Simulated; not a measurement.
# F_i (6-fold void) in InF3 (R-3c), charge −1, part 2 of 2

Wanted: the geometry of F_i (6-fold void) at charge −1 in InF3 (R-3c), and the states that it brings. We take a cell of 64 host atoms with 1 F put in.

Plane-wave PAW DFT, PBEsol; relaxation and single points of a defect supercell at fixed charge in a uniform background.

So far: The starting structure; Relaxation, PBEsol.

**3. Levels and charges at this geometry**

Level of this step: plane-wave PAW DFT, PBEsol; single point of a charged defect supercell on the structure relaxed with PBEsol.

Defect states can disperse in a cell of this size, so the energy is taken again at a 2×2×2 shifted mesh, on the relaxed structure. This run also reports how far each state near the gap is spread.

The sampling is now a 2×2×2 shifted mesh.

qm1.point/input.yaml reads:

```yaml
crystal:
  checkpoint: "../qm1.relax.run"
  host: checkpoint
total_charge: -1
basis:
  ecutwfc: 420
  xc_grid: 2
hamiltonian:
  xc: pbesol
kpoints:
  mp_grid: { grid: [2, 2, 2], shift: [0.5, 0.5, 0.5] }
scf:
  occupations: { method: fermi_dirac, width: 0.01 }
  max_iter: 60
output:
  forces: true
  eigenvalues: true
  charged_corrections:
    epsilon: [2.34, 2.34, 2.39]
    static_epsilon: [6.02, 6.02, 6.89]
    defect_position: [0.087261, 0.087261, 0.087261]
  eigenstates: { localisation: true }
  populations: true
  band_densities: [{ bands: [v1, v1] }, { bands: [c1, c1] }]
  write_density: true
  write_potential: true
  volumetric_format: npy
checkpoint:
  read: "../qm1.relax.run"
  write: "../qm1.point.run"
  compress: false
  write_wavefunctions: false
  write_every: 100000
```

The run is started by

```sh
> dft run input.yaml --threads 4 --pin off --max-ram 7536MiB --backend cpu --events-out ev --progress --plain --runs-dir out
```

Numbers of over 12 decimals in the logs are rounded to 6 here.

The program printed:

```text
[...]
crystal.checkpoint: the structure is that of <dir>, a `relax` run, at its step 15: its result, under pbesol at a charge of -1 e; 65 atoms read, 0 with a starting moment; crystal.structure_sha256 for this input is
[...]
Crystal: 65 atoms, lattice volume = 974.261 Å³
Basis set: ecut = 420 eV, 19017 PW (Γ), exchange–correlation on 160×160×160 points (8 copies of the dense FFT grid, shifted against one another)
Bands: 341, of which v1, the nominal top of the filled ones, is band 276 counted from 1 (275 counted from 0)
Symmetry: 1 space group operations
[...]
k-points: 4 of 8 (time reversal used)
[...]
Stability of the state it starts from, as read at its close in the unpolarized treatment: not read negative (Ritz values of 1 − χ₀K, real part plus size of imaginary part, from 1.0 to 1.3, by its mixing steps under no symmetry)
[...]
iter 1 solved again at ethr=4.75e-8 eV; its pass at ethr=3.10e-3 eV (dr2=2.62e-4 eV) is discarded
[...]
SCF iter   6: F=-127647.832386 eV  HF=-127647.832385 eV  |F-HF|=7.55e-9  |Δ(HF+E_count)|=   6.87e-9  Δρ=7.49e-7  dr2=5.06e-9  ethr=1.81e-11  ⟨swp⟩=7.8  Hψ=7750  notcnv=0
SCF 1 converged in 6 iterations: F = -127647.832386 eV  dr2 = 5.06e-9
[...]
SCF converged after 6 iterations
Free energy (F): -127647.832386 eV
[...]
Internal energy: -127647.832386 eV  (E = F + TS)
E sigma→0 (E₀):  -127647.832386 eV
Fermi energy:    3.645548 eV
[...]
--- Forces (eV/Å), atoms counted from 1 ---
  atom   1  In    -0.00359132     0.00019352     0.00471864
  atom   2  In    -0.00027764    -0.00195222     0.00100311
  [... 7 atoms left out ...]
  atom  10  In     0.00043520     0.00259334     0.00199752
  [... 1 atom left out ...]
  atom  12  F      0.00242705    -0.00054467    -0.01065458
  atom  13  F     -0.00687722    -0.00238755     0.00595414
  [... 9 atoms left out ...]
  atom  23  F     -0.00005907    -0.00083156    -0.00116330
  atom  24  F      0.00173609    -0.00030532     0.00237096
  [... 9 atoms left out ...]
  atom  34  In    -0.00113344     0.00060953    -0.00360428
  atom  35  F      0.00022330    -0.00176640     0.00034328
  [... 2 atoms left out ...]
  atom  38  F      0.00245730     0.00007149     0.00375428
  [... 26 atoms left out ...]
  atom  65  F      0.00443606     0.00084058    -0.01032624
  max |Σ_I F_I| component: 3.58e-6 eV/Å
[...]
F Makov-Payne    = n/a  (the rows are of the electrons' constant alone; dft place-levels tells what screens the charge)
[...]
--- Band table (eV) ---
[...]
[... further k-points left out ...]
--- Löwdin populations: 65 sites ---
  site symbol       q [e]
     0     In     11.5685
     1     In     11.5255
  [... 7 atoms left out ...]
     9     In     11.5679
  [... 1 atom left out ...]
    11      F      7.4610
    12      F      7.4786
  [... 9 atoms left out ...]
    22      F      7.4654
    23      F      7.4666
  [... 9 atoms left out ...]
    33     In     11.5320
    34      F      7.4648
  [... 2 atoms left out ...]
    37      F      7.4604
  [... 26 atoms left out ...]
    64      F      7.4781
  spilling = 0.002965 (of n_electrons = 552.000000)
--- Band densities, each state counted as filled ---
  window                                       electrons  max residual (eV)  cut levels
  bands: [v1, v1]                               2.000000             2.4e-9           0
  bands: [c1, c1]                               2.000000             2.6e-4           0
```

Run time: 2 min. Hardware: 4 threads of Arm Neoverse V1, shared host; peak memory 5.5 GiB; 7.9 min of CPU time.

Under PBEsol at a 2×2×2 shifted mesh the largest force component on this structure is 0.01 eV/Å.

From eigenstates.tsv, first k-point; energies on the run's zero. The participation number counts the atoms that a state is spread over, of 65; bands count from 0.

| spin | band | energy (eV) | occupation | participation | largest share on | share |
| --- | --- | --- | --- | --- | --- | --- |
| both | 270 | 1.252 | 2.00 | 7.0 | F13 | 0.31 |
| both | 271 | 1.323 | 2.00 | 7.0 | F65 | 0.24 |
| both | 272 | 1.407 | 2.00 | 7.7 | F56 | 0.26 |
| both | 273 | 1.487 | 2.00 | 5.0 | F13 | 0.33 |
| both | 274 | 1.745 | 2.00 | 5.5 | F65 | 0.30 |
| both | 275 | 1.880 | 2.00 | 3.2 | F65 | 0.41 |
| both | 276 | 5.397 | 0.00 | 57.6 | In9 | 0.03 |
| both | 277 | 6.755 | 0.00 | 55.9 | In58 | 0.03 |
| both | 278 | 7.513 | 0.00 | 45.3 | In18 | 0.05 |
| both | 279 | 7.537 | 0.00 | 39.8 | In50 | 0.07 |
| both | 280 | 7.564 | 0.00 | 43.1 | In34 | 0.05 |

Under PBEsol at the first k-point of a 2×2×2 shifted mesh, the highest filled state is spread over 3 of 65 atoms, and the lowest empty one, 3.52 eV above it, is spread over 58 of 65 atoms.

Löwdin populations of the atoms near the centre, and their excess over far atoms of the same element, which can also hold differences between inequivalent host sites (the log counts sites from 0):

```csv
atom,distance from the centre (Å),electrons,excess
F65,1.18,7.478,0.012
F23,2.11,7.465,-0.001
F35,2.29,7.465,-0.002
F24,2.34,7.467,0.000
In1,2.36,11.568,0.043
F38,2.80,7.460,-0.006
F13,2.83,7.479,0.012
F12,2.86,7.461,-0.006
```

Smooth density of the highest filled band in the bc plane at fractional x = 0.087, through the centre, with atoms of F within 0.45 Å of it.

Ten steps, logarithmic in the rise over the least value, from '_' (0.0 Å⁻³) to '@' (1.7 Å⁻³), each cell a mean:
```
____..==%%@@++..__________________________________::--..________
______..++%%**::__________________________________..::::________
__________::::..________________________________________________
________________________________________________________________
________________________________________________________________
________________________________________________________________
________________________________________________________________
________________________________________________________________
________________________________________________________________
________________________________________________________________
________________________________________________________________
________________________________________________________________
________________________________________________________________
________________________________________________________________
________________________________________________________________
________________________________________________________________
________________________________________________________________
________________________________________________________________
________________________________________________________________
________________________________________________________________
________________________________________________________________
________________________________________________________________
____....________________________________________________________
____::==**--..____________________________________..____________
```
Columns run along b (11.5 Å), rows up along c (11.5 Å). Atoms in or near the plane, at fractional coordinates: F at (0.31, 0.44), F at (0.37, 0.19), F at (0.38, 0.69), F at (0.81, 0.44), F at (0.88, 0.19), F at (0.82, 0.94), F at (0.88, 0.69), F at (0.18, 0.98).

Smooth density of the lowest empty band in the bc plane at fractional x = 0.087, through the centre, with atoms of F within 0.45 Å of it.

Ten even steps from '0' (0.01 × 1e-2 Å⁻³) to '9' (4.06 × 1e-2 Å⁻³), each cell a mean:
```
10001310000001111000000000010011
10000220000000111100000000020001
10000000000000001100000000000000
00000000000000000000000000000000
00000000000000000000000000000000
00000000000000000000000000000000
00000000000100000000000000010000
00000000000551000000000000057100
00000000000142000000000000015300
00000000000000000000000000000000
00000000000011100000000000001110
10000000000012221000000000001222
21000000001101221100000000210122
21000000002300122100000000241012
11000000000000011100000000000001
11000000000000000000000000000000
00000000000000000000000000000000
00000000000000000000000000000000
00000000001300000000000000021000
00000000001981000000000000068200
00000000000131000000000000003200
00000000000000000000000000000000
00000000000011100000000000000000
10000000000011111000000000000111
```
Columns run along b (11.5 Å), rows up along c (11.5 Å). Atoms in or near the plane, at fractional coordinates: F at (0.31, 0.44), F at (0.37, 0.19), F at (0.38, 0.69), F at (0.81, 0.44), F at (0.88, 0.19), F at (0.82, 0.94), F at (0.88, 0.69), F at (0.18, 0.98).

Valence density in the bc plane at fractional x = 0.087, through the centre, with atoms of F within 0.45 Å of it. It is the smooth field of the valence electrons, not physical close to the nuclei.

Ten steps, logarithmic in the rise over the least value, from '0' (0.01 × 1e0 e/Å³) to '9' (8.66 × 1e0 e/Å³), each cell a mean:
```
64358985212344665443210147985456
65335786322344455444421125897445
34322344321123223323331112465422
12211112211111111111121111122211
01111001122100000000000111211100
00000001235421000000000023442100
00000000247874100000000024787410
00000000137997410000000013699741
00000000013687520000000001368752
10000000001244320000000000124442
10000001222223321000000122212332
21100012565434543110001256543444
43321002589754564332100258975455
44432101368864344443210136886434
23333210124543222333321012455322
11122110111221111112221111122211
00001101122110000000110111211000
00000001245431000000000023443100
00000000258874100000000024787410
00000000147997310000000013799741
00000000014787410000000001378852
10111000001244320000000000124542
21234310001223321100000122212333
42357752112234553221000245543355
```
Columns run along b (11.5 Å), rows up along c (11.5 Å). Atoms in or near the plane, at fractional coordinates: F at (0.31, 0.44), F at (0.37, 0.19), F at (0.38, 0.69), F at (0.81, 0.44), F at (0.88, 0.19), F at (0.82, 0.94), F at (0.88, 0.69), F at (0.18, 0.98).

From the caveats of place-levels on the PBEsol run of this state at a 2×2×2 shifted mesh, each cut to its opening words:

- charge −1: it parts from the run at its places by a charge that spreads by about 2.3 Å along one vector (1.5 Å or more is wide), by its potential at epsilon [2.34, 2.34, [...]
- charge −1: the far atoms show a dipole or second moment of the defect's charge, for which the correction takes or leaves out 0.118 eV: further moments aren't read, and [...]
- charge −1: its displacements don't fall off away from the defect: farther atoms stand 0.1 Å off the host's places

**4. Outcome**

| Quantity | Value |
| --- | --- |
| charge | −1 |
| total moment | none, the run has no spin polarisation |
| energy gained in the first finished relaxation of this state as set up | 4.13 eV, from the start as set up |
| largest displacement from the places given at the start | 1.18 Å |
| neighbours of F65 | In 2.13, In 2.15, F 2.43, F 2.48, F 2.48, F 2.77 Å |
| highest filled state at the first k-point | spread over 3 of 65 atoms |
| lowest empty state at the first k-point | 3.52 eV above it, spread over 58 of 65 atoms |

What this shows: At charge −1 the cell relaxes by 4.13 eV from its start (a figure that depends in part on that start) in its first finished relaxation; after the last one (PBEsol) atoms stand up to 1.18 Å from the places given at the start; at the first k-point the highest filled state is spread over 3 of 65 atoms and the lowest empty one lies 3.52 eV above it. place-levels (PBEsol) holds charge −1 at 0 μB, and puts (0/−1) at 1.28 eV above the valence top, with a gap of 4.17 eV. The energy fell by 4.131 eV from the randomly displaced start; against the sites as typed, F65 ends farthest off, by 1.18 Å, once the mean shift is taken out. F65 ends 1.18 Å from where it was put, so the defect's name tells the start alone. Against a neutral run at the same places, place-levels reads the difference in charge as wide (2.29 Å where it is widest against the cell, wide from 1.54 Å); the carrier so read can be that of either run. What this leaves open: PBEsol makes the gap too small and tends to spread out bound carriers; spin–orbit coupling, which can matter with heavy atoms, is left out.

[Logs are printed without paths, hosts, clocks, repeated set-up lines and the standing remarks that a program may print on its own settings, such as how far it seeks lower states.]

[Hosts, paths, dates, database ids (printed as entryN), source tags and the programs' standing remarks are cut or masked in the printed files.]

[A defect's name tells the site on which it was built; relaxed atoms can leave that site.]

[For some hosts the program warned that the k-mesh of the response run may be too coarse for force constants and the static dielectric constant; such warnings are not shown here.]
